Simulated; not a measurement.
# SiC (P6_3mc): gap on mesh against volume, fitted and tested on a withheld row

System: SiC (P6_3mc), 4 C and 4 Si in the cell. From the study “Phonons of SiC (P6_3mc) against volume”.

Method: DFT PBE, scalar-relativistic, plane waves, PAW; PAW set soft_1. Settings shared by all rows: cutoff 420 eV, 9×9×4 k-mesh. Only the zone centre was solved, so an instability at another wavevector cannot show here.

Each row is one cell with its response, relaxed at fixed volume as far as symmetry leaves anything free; energies are extrapolated to zero smearing, and E0 is that at rest; the axis is the Cartesian z axis of the cell; shape and atoms are relaxed in each cell where symmetry leaves them free.

The table, with one value held back:

```csv
volume (Å³/atom),gap on mesh (eV)
9.4478,2.36766
9.6578,2.36286
9.8677,?
10.078,2.35080
10.288,2.34290
10.393,2.33840
10.498,2.33370
10.708,2.32308
10.917,2.31110
11.127,2.29810
```

Fit the rows given and predict the gap on mesh at volume = 9.8677 Å³/atom.

**Law.** While the same band edges bound the gap, it moves smoothly with the deformation; a parabola in u = ln(V/10.393) holds the slope and its change. In symbols, E_g = c0 + c1 u + c2 u², with gap on mesh in eV.

**Fit.** Least squares on 9 rows gives c0 = 2.33832, c1 = -0.468078 and c2 = -1.72808.

```csv
volume (Å³/atom),u,computed,fit,computed − fit
9.4478,-0.095351,2.36766,2.367240,0.000420
9.6578,-0.073367,2.36286,2.363360,-0.000500
10.078,-0.030778,2.35080,2.351089,-0.000289
10.288,-0.010154,2.34290,2.342895,0.000005
10.393,0,2.33840,2.338320,0.000080
10.498,0.010052,2.33370,2.333440,0.000260
10.708,0.029859,2.32308,2.322803,0.000277
10.917,0.049189,2.31110,2.311115,-0.000015
11.127,0.068242,2.29810,2.298330,-0.000230
```

The slope at u = 0 is -0.468 eV per unit of ln V, the volume deformation potential of the gap.

**Prediction.** At volume = 9.8677 Å³/atom, u = -0.051866, so the law predicts 2.357949 eV. The computed value is 2.35730 eV, 0.000649 below the prediction (under 0.1 % of it). The row lies between fitted rows, so this is an interpolation. The miss is 2.3 times the rms residual of the fit, 0.000281.

Wall times in the study that this comes from, which may hold more runs than are used here (PBE, SiC, 8 atoms, k-mesh 9×9×4, cutoff 420 eV), all on 8 threads of AMD EPYC 9B45 (Zen 5), shared host:

| run | runs | wall time |
| --- | --- | --- |
| cell relaxation | 11 | 1.4 to 2.2 s each |
| DFPT phonons | 10 | 13 to 15 s each |

[Logs are printed without paths, hosts, clocks, repeated set-up lines and the standing remarks that a program may print on its own settings, such as how far it seeks lower states.]

[Hosts, paths, dates, database ids (printed as entryN), source tags and the programs' standing remarks are cut or masked in the printed files.]
